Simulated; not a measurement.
# CaO (Fm-3m): V_Ca-I_O, q = +1, part 2 of 2

One charge state (+1) of a complex in CaO (Fm-3m), run in a cell of 54 host atoms with 1 site emptied and I put on another atom's site.

Plane-wave PAW DFT, r2SCAN; relaxation and single points of a defect supercell at fixed charge in a uniform background.

So far: Starting point; Geometry, r2SCAN.

### 3. Levels and charges at this geometry

Level of this step: plane-wave PAW DFT, r2SCAN; single point of a charged defect supercell on the structure relaxed with r2SCAN; PAW set soft_1.

Defect states can disperse in a cell of this size, so the energy is taken again at a 2×2×2 shifted mesh, on the relaxed structure. This run also reports how far each state near the gap is spread, and the spin density at the nuclei.

The sampling is now a 2×2×2 shifted mesh.

qp1_M2.point/input.yaml

```yaml
crystal:
  checkpoint: "../qp1_M2.relax.run"
  host: checkpoint
total_charge: 1
basis:
  ecutwfc: 500
  xc_grid: 2
hamiltonian:
  xc: r2scan
  pseudopotentials: { kind: paw, paw: { folder: soft_1 } }
kpoints:
  mp_grid: { grid: [2, 2, 2], shift: [0.5, 0.5, 0.5] }
magnetization:
  spin_polarized: true
  initial_magnetization: 2
  spin_locking: { lock_magnetization: hard }
scf:
  occupations: { method: fermi_dirac, width: 0.01 }
  max_iter: 80
output:
  forces: true
  eigenvalues: true
  charged_corrections:
    epsilon: 3.85
    static_epsilon: 16.67
    defect_position: [0.583333, 0.583333, 0.416667]
  eigenstates: { localisation: true }
  populations: true
  efg: {}
checkpoint:
  read: "../qp1_M2.relax.run"
  write: "../qp1_M2.point.run"
  compress: false
  write_wavefunctions: false
  write_every: 100000
```

On the command line:

```bash
$ dft run input.yaml --threads 4 --pin off --max-ram 15073MiB --backend cpu --events-out ev --progress --plain --runs-dir out
```

Numbers of over 12 decimals in the logs are rounded to 6 here.

Log:

```text
[...]
crystal.checkpoint: the structure is that of <dir>, a `relax` run, at its step 13: its result, under r2scan at a charge of 1 e; 53 atoms read, 0 with a starting moment; crystal.structure_sha256 for this input is
I: output.efg is read without spin–orbit coupling, which moves field gradients at and beside such atoms by some per cent and up to a factor of two; PAW files take it under magnetization.noncollinear and magnetization.spin_orbit
[...]
Crystal: 53 atoms, lattice volume = 744.345 Å³
Basis set: ecut = 500 eV, 18883 PW (Γ), exchange–correlation on 150×150×150 points (8 copies of the dense FFT grid, shifted against one another)
Bands: 270, of which v1, the nominal top of the filled ones, is band 216 counted from 1 (215 counted from 0)
Symmetry: 1 space group operations
[...]
k-points: 4 of 8 (time reversal used)
[...]
Stability of the state it starts from, as read at its close in the collinear treatment: not read, because the mixer in use, unlike msr1, does not test its closes by its own steps (another_mixer); its run was given moments
Starting moments: Σ|m| = 2 μB on 53 of 53 sites; this step starts from the density that it was given
[...]
SCF iter   9: F=-69778.572384 eV  HF=-69778.572384 eV  |F-HF|=1.89e-9  |Δ(HF+E_count)|=   7.26e-9  Δρ=7.25e-7 (↑6.98e-7 ↓7.25e-7)  dr2=1.17e-8  dr2_τ=1.62e-10  dr2_m=5.91e-11  M=2.000 μB ∫|m|=2.283 μB  ethr=1.25e-11  ⟨swp⟩=3.0  Hψ=4719  notcnv=0
SCF 1 converged in 9 iterations: F = -69778.572384 eV  dr2 = 1.17e-8
[...]
this state was not tested for a lower state beside it, because the mixer in use, unlike msr1, does not test its closes by its own steps (another_mixer; see scf.mixing.algorithm and scf.lower_state_search)
SCF converged after 9 iterations
Magnetization: 2.0000 μB (217.0000 up, 215.0000 down)
Absolute magnetization: 2.2823 μB (∫|ρ↑−ρ↓|, with the PAW one-centre terms)
[...]
Per-site moments (μB) at R_I (Å): [(4.688111482531479e-5, 0.921735), (0.00162684, 0.987451), (9.787667608335096e-5, 0.987382), [... 50 left out ...]
Free energy (F): -69778.572384 eV
[...]
Internal energy: -69778.572384 eV  (E = F + TS)
E sigma→0 (E₀):  -69778.572384 eV
Fermi energy:    8.627303 (↑ 9.890812, ↓ 8.520912) eV
[...]
--- Forces (eV/Å), atoms counted from 1 ---
  atom   1  Ca     0.00441715     0.00421882     0.02777197
  atom   2  O      0.00083143     0.00016807    -0.00033986
  [... 25 atoms left out ...]
  atom  28  I      0.00416955     0.00161587    -0.00079919
  [... 1 atom left out ...]
  atom  30  O      0.00893008     0.00836777    -0.00123368
  [... 1 atom left out ...]
  atom  32  O     -0.00073470     0.00311982    -0.00099258
  atom  33  Ca     0.00961780     0.01432280     0.01225203
  atom  34  O     -0.00233345     0.00611913     0.00732480
  atom  35  Ca    -0.01466890    -0.00488253    -0.00067068
  [... 8 atoms left out ...]
  atom  44  O      0.00078595    -0.00119731    -0.00121851
  atom  45  Ca     0.01499653     0.01135753     0.01139118
  atom  46  O      0.00453456    -0.00076750     0.00777483
  atom  47  Ca    -0.00612690    -0.01557079    -0.00166327
  [... 6 atoms left out ...]
  max |Σ_I F_I| component: 6.05e-2 eV/Å
--- PAW observables at the nuclei: V_zz in 10²¹ V/m², potentials from the cell's mean, atoms counted from 1 ---
  [... 54 lines on atoms farther from the defect left out ...]
  atom  28  I  V_zz =   -38.274107   η = 0.0006   by run symmetry: allowed
            electrostatic potential = -8888.292765 V   contact ρ = 1714875.688145 e/Å³   contact ρ_s (e/Å³): all electrons +0.101289, valence -1.087692
  [... 2 lines on atoms farther from the defect left out ...]
  atom  30  O  V_zz =    +0.761056   η = 0.4617   by run symmetry: allowed
[...]
atom  32  O  V_zz =    +5.543249   η = 0.0831   by run symmetry: allowed
[...]
atom  33  Ca V_zz =    +3.046256   η = 0.2280   by run symmetry: allowed
[...]
atom  34  O  V_zz =    +5.395296   η = 0.0855   by run symmetry: allowed
[...]
atom  35  Ca V_zz =    +3.082901   η = 0.2279   by run symmetry: allowed
[...]
atom  44  O  V_zz =    +5.545505   η = 0.0831   by run symmetry: allowed
[...]
atom  45  Ca V_zz =    +3.043823   η = 0.2270   by run symmetry: allowed
[...]
atom  46  O  V_zz =    +5.397727   η = 0.0854   by run symmetry: allowed
[...]
atom  47  Ca V_zz =    +3.081450   η = 0.2278   by run symmetry: allowed
[...]
--- Charged-cell corrections in eV (Makov–Payne, q = +1.000 e, ε = 3.850 of the electrons, 16.670 with the ions) ---
[...]
E_corr1          = +0.595995  (monopole, q²α_M/2εL)
  F Makov-Payne    = n/a  (the rows are of the electrons' constant alone; dft place-levels tells what screens the charge)
[...]
--- Band table (eV; the first three rows and the last of 8) ---
[...]
[... further k-points left out ...]
--- Löwdin populations: 53 sites ---
  site symbol       q [e]    m [muB]
     0     Ca      8.3272    -0.0001
     1      O      7.3623     0.0018
  [... 25 atoms left out ...]
    27      I     16.7840     0.7485
  [... 1 atom left out ...]
    29      O      7.3620     0.0066
  [... 1 atom left out ...]
    31      O      7.2206     0.3001
    32     Ca      8.3435     0.0021
    33      O      7.2239     0.2947
    34     Ca      8.3435     0.0022
  [... 8 atoms left out ...]
    43      O      7.2206     0.3002
    44     Ca      8.3435     0.0021
    45      O      7.2238     0.2948
    46     Ca      8.3435     0.0022
  [... 6 atoms left out ...]
  spilling = 0.017744 (of n_electrons = 432.000000)
```

It took 4.1 min on 4 threads of Arm Neoverse V1, shared host; peak memory 5.2 GiB; 15 min of CPU time.

In the SCF lines HF is the Harris–Foulkes energy and dr2 the Hartree energy of the density residual, in eV; the loop may stop once dr2 is under the threshold and the program's other checks hold. Hψ counts applications of the Hamiltonian.

Under r2SCAN at a 2×2×2 shifted mesh the largest force component on this structure is 0.03 eV/Å.

From eigenstates.tsv, first k-point; energies on the run's zero. The participation number counts the atoms that a state is spread over, of 53; bands count from 0.

| spin | band | energy (eV) | occupation | participation | largest share on | share |
| --- | --- | --- | --- | --- | --- | --- |
| down | 209 | 7.255 | 1.00 | 15.9 | O50 | 0.16 |
| down | 210 | 7.286 | 1.00 | 17.6 | O50 | 0.18 |
| down | 211 | 7.362 | 1.00 | 15.2 | O50 | 0.21 |
| down | 212 | 7.463 | 1.00 | 22.1 | O51 | 0.07 |
| down | 213 | 7.472 | 1.00 | 24.4 | O50 | 0.10 |
| down | 214 | 7.811 | 1.00 | 7.7 | O50 | 0.23 |
| down | 215 | 9.209 | 0.00 | 5.6 | I28 | 0.33 |
| down | 216 | 9.237 | 0.00 | 5.6 | I28 | 0.33 |
| down | 217 | 11.813 | 0.00 | 9.6 | Ca29 | 0.23 |
| down | 218 | 12.307 | 0.00 | 41.6 | Ca5 | 0.04 |
| down | 219 | 12.361 | 0.00 | 43.8 | Ca5 | 0.03 |
| up | 211 | 7.308 | 1.00 | 21.2 | O53 | 0.09 |
| up | 212 | 7.425 | 1.00 | 22.7 | O51 | 0.07 |
| up | 213 | 7.431 | 1.00 | 18.5 | O20 | 0.08 |
| up | 214 | 7.553 | 1.00 | 2.7 | O50 | 0.59 |
| up | 215 | 8.015 | 1.00 | 5.6 | I28 | 0.34 |
| up | 216 | 8.046 | 1.00 | 5.8 | I28 | 0.33 |
| up | 217 | 11.761 | 0.00 | 9.5 | Ca29 | 0.23 |
| up | 218 | 12.277 | 0.00 | 40.9 | Ca33 | 0.04 |
| up | 219 | 12.355 | 0.00 | 44.0 | Ca5 | 0.03 |
| up | 220 | 12.373 | 0.00 | 43.7 | Ca31 | 0.04 |
| up | 221 | 12.787 | 0.00 | 41.4 | Ca29 | 0.04 |

Under r2SCAN at the first k-point of a 2×2×2 shifted mesh, the highest filled state is spin up, spread over 6 of 53 atoms, and the lowest empty one, 1.16 eV above it, is spin down, spread over 6 of 53 atoms.

Valence electrons by atom (Löwdin), nearest atoms first, with the excess over far atoms of the same element, which can also hold differences between inequivalent host sites (the log counts sites from 0):

| atom | distance from the centre (Å) | electrons | excess |
| --- | --- | --- | --- |
| I28 | 0.58 | 16.784 | - |
| O34 | 2.84 | 7.224 | -0.139 |
| O32 | 2.84 | 7.221 | -0.142 |
| O46 | 2.84 | 7.224 | -0.139 |
| O44 | 2.84 | 7.221 | -0.142 |
| Ca35 | 2.87 | 8.344 | 0.011 |
| Ca47 | 2.87 | 8.344 | 0.011 |
| Ca33 | 2.87 | 8.344 | 0.011 |

The largest moments in the atoms' spheres: I28 0.47, O44 0.29, O32 0.29, O46 0.28, O34 0.28, O6 0.02 μB.

Contact couplings A = (2/3) μ0 ge μB gN μN ρs / (2S h), for each element's most abundant magnetic isotope:

| atom | isotope | distance from the centre (Å) | contact spin density (e/Å³) | A (MHz) |
| --- | --- | --- | --- | --- |
| O44 | 17O | 2.84 | 0.806 | -36.2 |
| O32 | 17O | 2.84 | 0.805 | -36.1 |
| O46 | 17O | 2.84 | 0.793 | -35.6 |
| O34 | 17O | 2.84 | 0.792 | -35.6 |
| I28 | 127I | 0.58 | 0.101 | 6.8 |
| Ca7 | 43Ca | 4.98 | 0.208 | -4.6 |
| Ca19 | 43Ca | 4.98 | 0.208 | -4.6 |
| Ca11 | 43Ca | 4.98 | 0.206 | -4.6 |
| Ca23 | 43Ca | 4.98 | 0.206 | -4.6 |
| O6 | 17O | 5.98 | 0.0524 | -2.4 |

From the caveats of place-levels on the r2SCAN run of this state at a 2×2×2 shifted mesh, each cut to its opening words:

- charge +1 (2 μB): it parts from the run at its places by a charge that spreads by about 1.5 Å along one vector (1.4 Å or more is wide), by its potential at epsilon 3.85, taken [...]
- charge +1 (2 μB): its alignment with the host at atomic sites is doubtful: the cell is too small to show whether the defect's potential has decayed: take a larger one
- charge +1 (2 μB): the far atoms show a dipole or second moment of the defect's charge, for which the correction takes or leaves out 5.325 eV: further moments aren't read, and [...]
- charge +1 (2 μB): flagged: stability check not made

### 4. Summary of results

- charge: +1
- total moment: 2.00 μB, locked in the input
- energy gained in the first finished relaxation of this state as set up: 8.92 eV, from the randomly displaced start
- largest displacement from the ideal sites: 1.77 Å
- atoms nearest to the centre: I 0.58, O 2.84, O 2.84, O 2.84, O 2.84, Ca 2.87, Ca 2.87, Ca 2.87, Ca 2.87 Å
- correction by place-levels, image charge and alignment (r2SCAN): 0.29 eV
- highest filled state at the first k-point: spin up, spread over 6 of 53 atoms
- lowest empty state at the first k-point: 1.16 eV above it, spin down, spread over 6 of 53 atoms
- largest moment in an atom's sphere: 0.47 μB on I28
- largest contact hyperfine coupling: -36 MHz (17O, O44)

**Reading.** At charge +1 the cell relaxes by 8.92 eV from its start (a figure that depends in part on that start) in its first finished relaxation; after the last one (r2SCAN) atoms stand up to 1.77 Å from the ideal sites; at the first k-point the highest filled state is spread over 6 of 53 atoms and the lowest empty one lies 1.16 eV above it. place-levels (r2SCAN) holds charge +1 at 2 μB (lowest) and 0 μB (0.07 eV over the lowest), and puts (+1/0) at 0.96 eV (no change of the lowest state) above the valence top, with a gap of 4.20 eV. The energy fell by 8.919 eV from the randomly displaced start; against the sites as typed, I28 ends farthest off, by 1.77 Å, once the mean shift is taken out. Against a neutral run at the same places, place-levels reads the difference in charge as wide (1.47 Å where it is widest against the cell, wide from 1.44 Å); the carrier so read can be that of either run. Limits: r2SCAN makes the gap too small and tends to spread out bound carriers; spin–orbit coupling, which can matter with heavy atoms, is left out.

[Logs are printed without paths, hosts, clocks, repeated set-up lines and the standing remarks that a program may print on its own settings, such as how far it seeks lower states.]

[Hosts, paths, dates, database ids (printed as entryN), source tags and the programs' standing remarks are cut or masked in the printed files.]

[A defect's name tells the site on which it was built; relaxed atoms can leave that site.]

[For some hosts the program warned that the k-mesh of the response run may be too coarse for force constants and the static dielectric constant; such warnings are not shown here.]
